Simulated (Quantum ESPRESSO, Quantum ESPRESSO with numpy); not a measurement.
# MgS (Niningerite) under biaxial strain, [111] free, part 2 of 2

How do the gap, the valleys and the masses of MgS (Niningerite) change in a film strained to its substrate, grown along [111]? The cell was relaxed beforehand at this level; its volume lies 4.3 % under that of the starting entry.

Quantum ESPRESSO 7.5; DFT LDA, scalar-relativistic, plane waves, GBRV ultrasoft pseudopotentials.

So far, gap (eV): step 4 (band edges, strain +0 %) 2.65; step 8 (strain 0.005) 2.58; step 10 (strain -0.01) 2.62; step 12 (strain 0.01) 2.52; step 14 (strain -0.015) 2.60.

## (16) Band edges, strain +1.5 %

File bands.in:

```
 &control
  verbosity = 'high'
    calculation='bands',
    prefix='x',
    outdir='./tmp',
    pseudo_dir='./pseudo',
 /
 &system
  nbnd = 16
    ibrav=0,
    nat=2,
    ntyp=2,
    ecutwfc=45.0,
    ecutrho=270.0,
    occupations='smearing',
    smearing='gaussian',
    degauss=0.001,
 /
 &electrons
  diago_full_acc = .true.
  diago_thr_init = 1.0d-9
    conv_thr=1.0d-10,
    mixing_beta=0.7,
    electron_maxstep=100,
 /
ATOMIC_SPECIES
 Mg     24.3050  Mg.upf
 S      32.0600  S.upf
CELL_PARAMETERS angstrom
    -0.040079533    2.562469074    2.562469074
     2.562469074   -0.040079533    2.562469074
     2.562469074    2.562469074   -0.040079533
ATOMIC_POSITIONS crystal
 Mg     0.000000000   0.000000000   0.000000000
 S      0.500000000   0.500000000   0.500000000
K_POINTS crystal
 106
   0.000000000  0.500000000  0.500000000 1
  -0.000255154  0.516313185  0.516313185 1
   0.016313185  0.499744846  0.516313185 1
   0.016313185  0.516313185  0.499744846 1
   0.011354742  0.511354742  0.523070327 1
  -0.011715585  0.511715585  0.500000000 1
   0.011354742  0.523070327  0.511354742 1
  -0.011715585  0.500000000  0.511715585 1
      [... 98 more points cut here ...]
```

Run with:

```sh
OMP_NUM_THREADS=1 mpirun -n 4 pw.x -nk 4 -in bands.in > bands.out
```

It took 9.1 s on 4 MPI ranks of Arm Neoverse V1, shared host; peak memory 0.21 GiB; 36 s of CPU time.

Principal masses from central differences at 0.008 and 0.03 1/Å; none where several bands meet, where no mass tensor could be fitted or where the gap at the point is too small for a parabola; 0.04 and 0.08 1/Å away from Γ, extrapolated to zero step, since the plane-wave count jumps with k. Band extrema:

| band | point | k1 | k2 | k3 | valleys in the zone | degeneracy | E - E_VBM (eV) | direct gap there (eV) | m1 (m_e) | m2 (m_e) | m3 (m_e) | DOS mass of one valley (m_e) | conductivity mass (m_e) | non-parabolicity (1/eV) |
| --- | --- | --- | --- | --- | --- | --- | --- | --- | --- | --- | --- | --- | --- | --- |
| conduction | X | 0 | 0.5 | 0.5 | 3 | 1 | 2.452 | 4.245 | 0.254 | 0.322 | 0.526 | 0.35 | 0.336 | - |
| valence | Γ | 0 | 0 | 0 | 1 | 1 | 0 | 3.5 | 0.188 | 1.94 | 1.94 | 0.89 | 0.472 | - |

The gap is 2.452 eV, -195 meV against the first member of the series.

## (17) Cell, strain -2 %

The cell differs from the one that the last finished run ended in (α 61.0 → 58.6°, β 61.0 → 58.6°, γ 61.0 → 58.6°; other edges change by under 0.2 %).

File scf.in:

```
 &control
    calculation='scf',
    prefix='x',
    outdir='./tmp',
    pseudo_dir='./pseudo',
    tprnfor=.true.,
    tstress=.true.,
 /
 &system
    ibrav=0,
    nat=2,
    ntyp=2,
    ecutwfc=45.0,
    ecutrho=270.0,
    occupations='smearing',
    smearing='gaussian',
    degauss=0.001,
 /
 &electrons
    conv_thr=1.0d-10,
    mixing_beta=0.7,
    electron_maxstep=100,
 /
ATOMIC_SPECIES
 Mg     24.3050  Mg.upf
 S      32.0600  S.upf
CELL_PARAMETERS angstrom
     0.053963591    2.566769143    2.566769143
     2.566769143    0.053963591    2.566769143
     2.566769143    2.566769143    0.053963591
ATOMIC_POSITIONS crystal
 Mg     0.000000000   0.000000000   0.000000000
 S      0.500000000   0.500000000   0.500000000
K_POINTS automatic
 6 6 6 0 0 0
```

Run with:

```sh
OMP_NUM_THREADS=1 mpirun -n 4 pw.x -nk 4 -in scf.in > scf.out
```

Wall time 3.7 s (4 MPI ranks); peak memory 0.21 GiB.

With a free strain of +1.16 %, built into this cell, the stress on the free axis is gone.

## (18) Band edges, strain -2 %

File bands.in:

```
 &control
  verbosity = 'high'
    calculation='bands',
    prefix='x',
    outdir='./tmp',
    pseudo_dir='./pseudo',
 /
 &system
  nbnd = 16
    ibrav=0,
    nat=2,
    ntyp=2,
    ecutwfc=45.0,
    ecutrho=270.0,
    occupations='smearing',
    smearing='gaussian',
    degauss=0.001,
 /
 &electrons
  diago_full_acc = .true.
  diago_thr_init = 1.0d-9
    conv_thr=1.0d-10,
    mixing_beta=0.7,
    electron_maxstep=100,
 /
ATOMIC_SPECIES
 Mg     24.3050  Mg.upf
 S      32.0600  S.upf
CELL_PARAMETERS angstrom
     0.053963591    2.566769143    2.566769143
     2.566769143    0.053963591    2.566769143
     2.566769143    2.566769143    0.053963591
ATOMIC_POSITIONS crystal
 Mg     0.000000000   0.000000000   0.000000000
 S      0.500000000   0.500000000   0.500000000
K_POINTS crystal
 106
   0.000000000  0.500000000  0.500000000 1
   0.000343543  0.516340560  0.516340560 1
   0.016340560  0.500343543  0.516340560 1
   0.016340560  0.516340560  0.500343543 1
   0.011797442  0.511797442  0.523109041 1
  -0.011311599  0.511311599  0.500000000 1
   0.011797442  0.523109041  0.511797442 1
  -0.011311599  0.500000000  0.511311599 1
      [... 98 more points cut here ...]
```

Run with:

```sh
OMP_NUM_THREADS=1 mpirun -n 4 pw.x -nk 4 -in bands.in > bands.out
```

The job ended after 8.8 s (4 MPI ranks; peak memory 0.21 GiB).

Principal masses from central differences at 0.008 and 0.03 1/Å; none where several bands meet, where no mass tensor could be fitted or where the gap at the point is too small for a parabola; 0.04 and 0.08 1/Å away from Γ, extrapolated to zero step, since the plane-wave count jumps with k. Band extrema:

```csv
band,point,k1,k2,k3,valleys in the zone,degeneracy,E - E_VBM (eV),direct gap there (eV),m1 (m_e),m2 (m_e),m3 (m_e),DOS mass of one valley (m_e),conductivity mass (m_e),non-parabolicity (1/eV)
conduction,X,0,0.5,0.5,3,1,2.575,4.41,0.239,0.354,0.536,0.357,0.338,-
valence,Γ,0,0,0,1,2,0,3.929,-,-,-,-,-,-
```

The gap is 2.575 eV, -73 meV against the first member of the series.

## (19) Cell, strain +2 %

The cell differs from the one that the last finished run ended in (α 58.6 → 61.4°, β 58.6 → 61.4°, γ 58.6 → 61.4°; other edges change by under 0.2 %).

scf.in, as its differences from that of step 17:

```diff
@@ -27,5 +27,5 @@
 CELL_PARAMETERS angstrom
-     0.053963591    2.566769143    2.566769143
-     2.566769143    0.053963591    2.566769143
-     2.566769143    2.566769143    0.053963591
+    -0.053462170    2.561906874    2.561906874
+     2.561906874   -0.053462170    2.561906874
+     2.561906874    2.561906874   -0.053462170
 ATOMIC_POSITIONS crystal
```

Run with:

```sh
OMP_NUM_THREADS=1 mpirun -n 4 pw.x -nk 4 -in scf.in > scf.out
```

It took 4 s on 4 MPI ranks; peak memory 0.21 GiB.

With a free strain of -1.13 %, built into this cell, the stress on the free axis is gone.

## (20) Band edges, strain +2 %

File bands.in:

```
 &control
  verbosity = 'high'
    calculation='bands',
    prefix='x',
    outdir='./tmp',
    pseudo_dir='./pseudo',
 /
 &system
  nbnd = 16
    ibrav=0,
    nat=2,
    ntyp=2,
    ecutwfc=45.0,
    ecutrho=270.0,
    occupations='smearing',
    smearing='gaussian',
    degauss=0.001,
 /
 &electrons
  diago_full_acc = .true.
  diago_thr_init = 1.0d-9
    conv_thr=1.0d-10,
    mixing_beta=0.7,
    electron_maxstep=100,
 /
ATOMIC_SPECIES
 Mg     24.3050  Mg.upf
 S      32.0600  S.upf
CELL_PARAMETERS angstrom
    -0.053462170    2.561906874    2.561906874
     2.561906874   -0.053462170    2.561906874
     2.561906874    2.561906874   -0.053462170
ATOMIC_POSITIONS crystal
 Mg     0.000000000   0.000000000   0.000000000
 S      0.500000000   0.500000000   0.500000000
K_POINTS crystal
 106
   0.000000000  0.500000000  0.500000000 1
  -0.000340351  0.516309606  0.516309606 1
   0.016309606  0.499659649  0.516309606 1
   0.016309606  0.516309606  0.499659649 1
   0.011291968  0.511291968  0.523065266 1
  -0.011773297  0.511773297  0.500000000 1
   0.011291968  0.523065266  0.511291968 1
  -0.011773297  0.500000000  0.511773297 1
      [... 98 more points cut here ...]
```

Run with:

```sh
OMP_NUM_THREADS=1 mpirun -n 4 pw.x -nk 4 -in bands.in > bands.out
```

It took 9.1 s on 4 MPI ranks; peak memory 0.21 GiB.

Principal masses from central differences at 0.008 and 0.03 1/Å; none where several bands meet, where no mass tensor could be fitted or where the gap at the point is too small for a parabola; 0.04 and 0.08 1/Å away from Γ, extrapolated to zero step, since the plane-wave count jumps with k. Band extrema:

```csv
band,point,k1,k2,k3,valleys in the zone,degeneracy,E - E_VBM (eV),direct gap there (eV),m1 (m_e),m2 (m_e),m3 (m_e),DOS mass of one valley (m_e),conductivity mass (m_e),non-parabolicity (1/eV)
conduction,X,0,0.5,0.5,3,1,2.387,4.173,0.247,0.334,0.525,0.351,0.335,-
valence,Γ,0,0,0,1,1,0,3.391,0.188,1.83,1.83,0.857,0.469,-
```

The gap is 2.387 eV, -261 meV against the first member of the series.

## (21) The series

This step: DFT LDA, scalar-relativistic, plane waves, GBRV ultrasoft pseudopotentials (Quantum ESPRESSO with numpy post-processing).

In-plane strain imposed, axis 111 free. Series, by row:

| imposed strain | strain of the first free axis | strain of the second free axis | pressure (GPa) | volume (Å³/atom) | gap (eV) | VBM | CBM | electron conductivity mass (m_e) | hole conductivity mass (m_e) | next valence level below the top (eV) |
| --- | --- | --- | --- | --- | --- | --- | --- | --- | --- | --- |
| -0.02 | 0.01157 | - | 2.57 | 16.38 | 2.575 | Γ | X (0,0.5,0.5) | 0.338 | 0.941 | - |
| -0.015 | 0.00866 | - | 1.9 | 16.5 | 2.599 | Γ | X (0,0.5,0.5) | 0.338 | 0.965 | - |
| -0.01 | 0.00579 | - | 1.24 | 16.62 | 2.619 | Γ | X (0,0.5,0.5) | 0.337 | 1 | - |
| -0.005 | 0.003 | - | 0.6 | 16.74 | 2.635 | Γ | X (0,0.5,0.5) | 0.337 | 1.06 | 0.0778 |
| 0 | 0 | - | 0.01 | 16.86 | 2.648 | Γ | X (0,0.5,0.5) | 0.336 | 0.9 | - |
| 0.005 | -0.00277 | - | -0.58 | 16.98 | 2.583 | Γ | X (0,0.5,0.5) | 0.336 | 0.48 | 0.0729 |
| 0.01 | -0.00563 | - | -1.15 | 17.1 | 2.518 | Γ | X (0,0.5,0.5) | 0.336 | 0.476 | - |
| 0.015 | -0.00845 | - | -1.69 | 17.22 | 2.452 | Γ | X (0,0.5,0.5) | 0.336 | 0.472 | - |
| 0.02 | -0.01128 | - | -2.22 | 17.34 | 2.387 | Γ | X (0,0.5,0.5) | 0.335 | 0.469 | - |

## (22) Outcome

```yaml
strain_minus_2: gap 2.575 eV, electron conductivity mass 0.338 mₑ
strain_minus_1p5: gap 2.599 eV, electron conductivity mass 0.338 mₑ
strain_minus_1: gap 2.619 eV, electron conductivity mass 0.337 mₑ
strain_minus_0p5: gap 2.635 eV, electron conductivity mass 0.337 mₑ
strain_plus_0: gap 2.648 eV, electron conductivity mass 0.336 mₑ
strain_plus_0p5: gap 2.583 eV, electron conductivity mass 0.336 mₑ
strain_plus_1: gap 2.518 eV, electron conductivity mass 0.336 mₑ
strain_plus_1p5: gap 2.452 eV, electron conductivity mass 0.336 mₑ
strain_plus_2: gap 2.387 eV, electron conductivity mass 0.335 mₑ
```

**Reading.** Under compression the gap changes by -36 meV for each per cent of compression (line through 5 points, worst residual 4 meV). Under tension the gap changes by -130 meV for each per cent of tension (line through 5 points, worst residual 0 meV). At small strain the free axis responds with -0.57 times the imposed strain. The strain splits the valence top: the next level lies 78 meV below it at -0.5 % and 73 meV below it at +0.5 %. Without spin–orbit coupling, spacings that are not well above its splitting, and the hole masses, are not those of the real crystal. The structure type is kept, and no dislocations or phase changes relieve the strain. Valleys keep the names that they have in the unstrained crystal. The electron mass in the table averages three directions; which valleys are lowest decides the masses in and across the plane. Masses in the series are curvatures where the edge is a single band and thermal averages where it is degenerate or crowded, so they are not all alike in kind. Semilocal functionals usually give gaps that are too small, and light masses that are too light along with them.

[Launcher and loader lines and one remark on files are left out of these logs.]

[Logs are printed without paths, hosts, clocks, repeated set-up lines and the standing remarks that a program may print on its own settings, such as how far it seeks lower states.]

[Hosts, paths, dates, database ids (printed as entryN), source tags and the programs' standing remarks are cut or masked in the printed files.]
